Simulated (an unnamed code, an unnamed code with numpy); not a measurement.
# Carriers in SnO2 (Cassiterite), part 2 of 2

How do electrons and holes move in SnO2 (Cassiterite)? Find the band edges, their curvature and the transport coefficients against doping.

unnamed code; DFT PBEsol, scalar-relativistic, plane waves, PAW; PAW set soft_1.

So far, gap on the ground-state mesh (eV): step 2 (a first look on a coarse mesh) 1.18; step 3 (relaxing cell and atoms, k-mesh 6×6×8, smearing width 0.02 eV) 0.925; step 6 (k-mesh 6×6×8, smearing width 0.01 eV, other band count) 0.925.

## (7) Transport from the interpolated bands

Boltzmann transport with one relaxation time: doping only moves the chemical potential, and τ drops out of the Seebeck and Hall coefficients.

This step: DFT PBEsol, scalar-relativistic, plane waves, PAW; PAW set soft_1 (unnamed code with numpy post-processing).

Numbers from this step:

* hole density-of-states mass at 300 K: 1.48 m_e, all valleys
* electron density-of-states mass at 300 K: 0.178 m_e, all valleys; rough where light
* gap used: 0.9249 eV

Rigid bands, constant relaxation time; rows that the mesh does not resolve are left out; y agrees with x. Transport, by row, the first 40 of 43 rows:

```tsv
T (K)	doping (cm^-3, + holes)	mu - E_VBM (eV)	S x (uV/K)	S z (uV/K)	sigma/tau x (1/(Ω m s))	sigma/tau z (1/(Ω m s))	kappa_e/tau x (W/(m K s))	kappa_e/tau z (W/(m K s))	S² sigma/tau x (W/(m K² s))	S² sigma/tau z (W/(m K² s))	R_H, B along z (cm³/C)	Lorenz number (1e-8 V²/K²)	conductivity mass (m_e)	minority/majority carriers	mean S with tau ~ 1/DOS (uV/K)
300	-1.00e21	2.201	-7	-8.5	6.89e19	8.18e19	5.01e14	5.85e14	3.35e9	5.85e9	-0.00622	2.41	0.385	4.80e-39	-2.3
300	-3.00e20	1.612	-15.7	-19.2	2.64e19	3.24e19	1.98e14	2.35e14	6.53e9	1.19e10	-0.021	2.46	0.297	1.30e-28	-7.2
300	-1.00e20	1.298	-28.3	-28.1	1.08e19	1.30e19	7.93e13	9.08e13	8.69e9	1.03e10	-0.0628	2.4	0.244	7.20e-23	-11.1
300	-3.00e18	0.9505	-186.2	-188.4	4.33e17	4.79e17	2.54e12	2.81e12	1.50e10	1.70e10	-2.08	1.96	0.189	1.60e-15	-133.4
300	-1.00e18	0.9132	-272.7	-275.6	1.46e17	1.61e17	8.25e11	9.10e11	1.09e10	1.22e10	-6.25	1.88	0.186	2.10e-14	-209.8
300	-1.00e17	0.8495	-467.2	-470.2	1.47e16	1.61e16	8.13e10	8.98e10	3.22e9	3.56e9	-62.5	1.85	0.185	2.40e-12	-400.8
300	1.00e17	0.1581	740.6	742.3	2.00e15	1.43e15	1.10e10	7.99e9	1.10e9	7.87e8	63	1.84	1.56	2.50e-12	686.1
300	1.00e18	0.0985	542.3	544.1	2.00e16	1.43e16	1.10e11	7.99e10	5.87e9	4.23e9	6.3	1.85	1.56	2.50e-14	488
300	3.00e18	0.0697	448.1	449.8	5.98e16	4.28e16	3.31e11	2.40e11	1.20e10	8.66e9	2.1	1.85	1.56	2.70e-15	393.9
300	1.00e19	0.0372	345.7	347.5	1.99e17	1.42e17	1.11e12	8.04e11	2.38e10	1.72e10	0.63	1.86	1.57	2.30e-16	292.2
300	3.00e19	0.0051	255	256.7	5.90e17	4.24e17	3.35e12	2.44e12	3.84e10	2.79e10	0.21	1.9	1.58	2.20e-17	203
300	1.00e20	-0.0383	163.8	165.3	1.91e18	1.37e18	1.14e13	8.34e12	5.11e10	3.76e10	0.063	2	1.63	1.20e-18	115.7
300	3.00e20	-0.0972	97.4	99.4	5.33e18	3.87e18	3.44e13	2.57e13	5.05e10	3.83e10	0.021	2.17	1.75	4.20e-20	55.8
300	1.00e21	-0.206	49.8	57.1	1.51e19	1.15e19	1.04e14	8.33e13	3.75e10	3.76e10	0.00629	2.32	2.03	1.90e-22	19.2
600	-3.00e20	1.607	-32	-32.2	2.66e19	3.22e19	3.84e14	4.62e14	2.71e10	3.34e10	-0.0209	2.4	0.297	1.50e-14	-11.2
600	-1.00e20	1.29	-56.6	-58.5	1.08e19	1.27e19	1.49e14	1.76e14	3.45e10	4.36e10	-0.0627	2.31	0.247	2.10e-11	-26.2
600	-3.00e19	1.091	-108.4	-111	3.71e18	4.25e18	4.70e13	5.44e13	4.36e10	5.24e10	-0.209	2.12	0.218	3.30e-9	-65.7
600	-3.00e18	0.9012	-272.6	-275.3	4.06e17	4.55e17	4.56e12	5.21e12	3.02e10	3.45e10	-2.09	1.88	0.2	1.30e-6	-219.6
600	-1.00e18	0.8384	-364	-366.9	1.36e17	1.53e17	1.51e12	1.72e12	1.81e10	2.06e10	-6.28	1.86	0.199	1.30e-5	-307.9
600	-1.00e17	0.7167	-560.5	-563.5	1.37e16	1.53e16	1.56e11	1.76e11	4.31e9	4.87e9	-62.7	1.9	0.198	0.0014	-503.2
600	1.00e17	0.3756	817.5	814.2	1.78e15	1.32e15	6.24e10	6.45e10	1.19e9	8.74e8	57.5	6.47	1.74	0.0014	325.4
600	1.00e18	0.2565	639.8	647.2	1.76e16	1.30e16	1.94e11	1.62e11	7.20e9	5.43e9	6.4	1.9	1.76	1.40e-5	572.6
600	3.00e18	0.1995	545.5	553	5.27e16	3.88e16	5.70e11	4.73e11	1.57e10	1.19e10	2.13	1.86	1.76	1.50e-6	483.3
600	1.00e19	0.1364	442.3	449.9	1.75e17	1.29e17	1.90e12	1.57e12	3.43e10	2.62e10	0.64	1.86	1.76	1.30e-7	380.8
600	3.00e19	0.0773	349.1	356.8	5.23e17	3.86e17	5.69e12	4.73e12	6.37e10	4.92e10	0.213	1.87	1.77	1.40e-8	288
600	1.00e20	0.0074	250.3	258.6	1.71e18	1.27e18	1.89e13	1.59e13	1.07e11	8.48e10	0.0641	1.91	1.8	1.10e-9	190.4
600	3.00e20	-0.0697	168	178.3	4.87e18	3.67e18	5.62e13	4.82e13	1.37e11	1.17e11	0.0214	2	1.89	8.30e-11	110.7
600	1.00e21	-0.189	95.6	112.2	1.41e19	1.13e19	1.76e14	1.60e14	1.28e11	1.42e11	0.00642	2.16	2.14	2.50e-12	43.7
900	-3.00e20	1.599	-47.8	-47.8	2.64e19	3.19e19	5.60e14	6.71e14	6.04e10	7.30e10	-0.0209	2.35	0.299	1.10e-9	-17.4
900	-1.00e20	1.277	-83.5	-85.9	1.05e19	1.25e19	2.10e14	2.48e14	7.36e10	9.22e10	-0.0629	2.21	0.252	2.10e-7	-41.9
900	-3.00e19	1.066	-149.7	-152.9	3.57e18	4.12e18	6.45e13	7.55e13	7.99e10	9.63e10	-0.21	2.02	0.225	1.10e-5	-98.6
900	-1.00e19	0.9403	-229.3	-232.6	1.25e18	1.43e18	2.14e13	2.49e13	6.57e10	7.72e10	-0.631	1.92	0.215	1.60e-4	-175.2
900	-3.00e18	0.8316	-326.5	-330	3.83e17	4.36e17	6.58e12	7.57e12	4.08e10	4.74e10	-2.1	1.92	0.212	0.0022	-270.2
900	-1.00e18	0.7433	-414.8	-419.2	1.31e17	1.49e17	2.76e12	2.99e12	2.25e10	2.61e10	-6.16	2.3	0.21	0.02	-360.4
900	-1.00e17	0.6167	-472.8	-500.4	2.78e16	3.10e16	3.32e12	2.86e12	6.22e9	7.77e9	-27.3	12.2	-	0.51	-495.2
900	1.00e17	0.5645	-339.3	-413.9	1.66e16	1.77e16	5.09e12	4.41e12	1.91e9	3.03e9	-38.6	31.9	-	0.51	-545.4
900	1.00e18	0.4397	485.9	421.3	1.83e16	1.52e16	4.66e12	5.06e12	4.32e9	2.71e9	-1.82	30.8	1.66	0.021	-480.5
900	3.00e18	0.3558	578.2	582.4	4.69e16	3.69e16	2.46e12	2.69e12	1.57e10	1.25e10	1.77	6.47	1.94	0.0024	47.6
900	1.00e19	0.262	500.6	516.8	1.53e17	1.20e17	3.00e12	2.95e12	3.84e10	3.19e10	0.648	2.34	1.99	2.10e-4	370.4
900	3.00e19	0.1753	409.1	426.5	4.56e17	3.57e17	7.60e12	7.23e12	7.64e10	6.49e10	0.22	1.96	2	2.30e-5	334.1
```

Mean of the diagonal. The Seebeck coefficient by p-type doping:

```tsv
p-type doping (cm^-3)	300 K (μV/K)	600 K (μV/K)	900 K (μV/K)
1.0e17	741	816	-364
1.0e18	543	642	464
3.0e18	449	548	580
1.0e19	346	445	506
3.0e19	256	352	415
1.0e20	164	253	314
3.0e20	98.1	171	228
1.0e21	52.3	101	147
```

The density of states has structure finer than the step of the table below, so its rows give means over 0.1 eV, whole bins alone (the curve runs from -1.5 to 2.42 eV). Peaks (eV: height): -1.24: 10.6, -1.08: 9.19, -0.76: 13.1.

Density of states against energy, zero at the valence-band maximum; means over each step:

energy (eV), density of states (states/eV/cell) and a bar:
```
     -1.4        5.8 ##############
     -1.3        8.7 #####################
     -1.2        8.2 ####################
     -1.1        8.1 ####################
     -1.0        7.1 #################
     -0.9        9.3 #######################
     -0.8       12.3 ##############################
     -0.7        6.7 ################
     -0.6        3.1 #######
     -0.5        2.3 ######
     -0.4        1.5 ####
     -0.3        0.9 ##
     -0.2        0.6 #
     -0.1        0.3 #
      0.0        0.1 
      0.1        0.0 
      0.2        0.0 
      0.3        0.0 
      0.4        0.0 
      0.5        0.0 
      0.6        0.0 
      0.7        0.0 
      0.8        0.0 
      0.9        0.0 
      1.0        0.0 
      1.1        0.0 
      1.2        0.0 
      1.3        0.0 
      1.4        0.0 
      1.5        0.1 
      1.6        0.1 
      1.7        0.1 
      1.8        0.1 
      1.9        0.1 
      2.0        0.1 
      2.1        0.1 
      2.2        0.1 
      2.3        0.1
```

The hot, lightly doped rows show conduction by both carriers. Its onset is set by the gap, which a semilocal level does not get right.

Settings: bands on 10×10×16 points, 1240 star functions (5 a point), sums on 60×60×90; no shift of the gap.

The thermal density-of-states mass of electrons, 0.18 mₑ, agrees with 0.18 mₑ from the curvature and the valley count.

## (8) Summary of results

```
gap                                                      : 0.925 eV, direct
valence-band maximum                                     : Γ
conduction-band minimum                                  : Γ
electron masses (mₑ)                                     : 0.168, 0.186, 0.186
hole masses (mₑ)                                         : 1.26, 1.26, 1.75
Seebeck coefficient at 300 K, p-type 1e19 cm⁻³ (x, y, z) : 346, 346, 348 µV/K
```

In words: SnO2 (Cassiterite) has a direct gap of 0.92 eV at this level, from Γ to Γ, with conductivity masses of 0.18 mₑ (from the curvature) for electrons and 1.4 mₑ for holes. The conduction valley is nearly isotropic. At 1e20 cm⁻³ and 300 K the power factor over τ is larger for holes, by a factor of 5.1; equal relaxation times are assumed, which favours heavy bands. At low doping and high temperature, carriers excited across this gap cut the Seebeck coefficient and raise the Lorenz number. Between 1e17 and 1e18 cm⁻³ the Seebeck coefficient of holes falls by 198 µV/K, the (k/e) ln 10 = 198 µV/K a decade of a non-degenerate gas. Semilocal functionals usually give gaps that are too small, and light masses that are too light along with them. Spin–orbit coupling is left out, which can shift and split bands of the heavier elements. The PAW files were made for PBE, whichever functional acts on the valence electrons.

Comparison with the measured values:

| quantity | measured | PBEsol |
| --- | --- | --- |
| band gap (least gap) (eV) | 3.6 | 0.92 (-2.68 eV) |

Measured values from pmc:9565917 (2022).

How well it matches: The band gap is off by -2.68 eV. Local and semilocal functionals usually give gaps below the measured ones. Spin-orbit coupling, left out here, can change the gap with such heavy elements. Zero-point and thermal motion shift the measured gap.

Measured cost of this study's runs, whether or not they are used above (unnamed code, SnO2, 6 atoms, cutoff 600 eV), all on 4 threads of Arm Neoverse V1, shared host:

| run | level | k-mesh | dense mesh | runs | wall time |
| --- | --- | --- | --- | --- | --- |
| SCF | PBEsol | 4×4×6 | – | 1 | 1.5 s |
| cell relaxation | PBEsol | 6×6×8 | – | 2 | 6.3 to 17 s each |
| SCF, dense-mesh levels and bands, from a saved state | PBEsol | 6×6×8 | 10×10×16 | 1 | 11 s |
| SCF and states at listed k-points, from a saved state | PBEsol | 6×6×8 | – | 1 | 7.2 s |
| relaxation of atoms and states at listed k-points | PBEsol | 4×4×6 | – | 6 | 4.5 to 6.7 s each |
| DFPT phonons | PBEsol | 6×6×8 | – | 1 | 2.5 min |
| SCF | r2SCAN | 6×6×8 | – | 1 | 8 s |
| SCF, dense-mesh levels and bands, from a saved state | r2SCAN | 6×6×8 | 10×10×14 | 1 | 16 s |
| SCF and states at listed k-points, from a saved state | r2SCAN | 6×6×8 | – | 1 | 11 s |

Each time is that of one step. Some steps read the files of earlier runs, which need not all be listed here.

[Launcher and loader lines and one remark on files are left out of these logs.]

[Logs are printed without paths, hosts, clocks, repeated set-up lines and the standing remarks that a program may print on its own settings, such as how far it seeks lower states.]

[Hosts, paths, dates, database ids (printed as entryN), source tags and the programs' standing remarks are cut or masked in the printed files.]
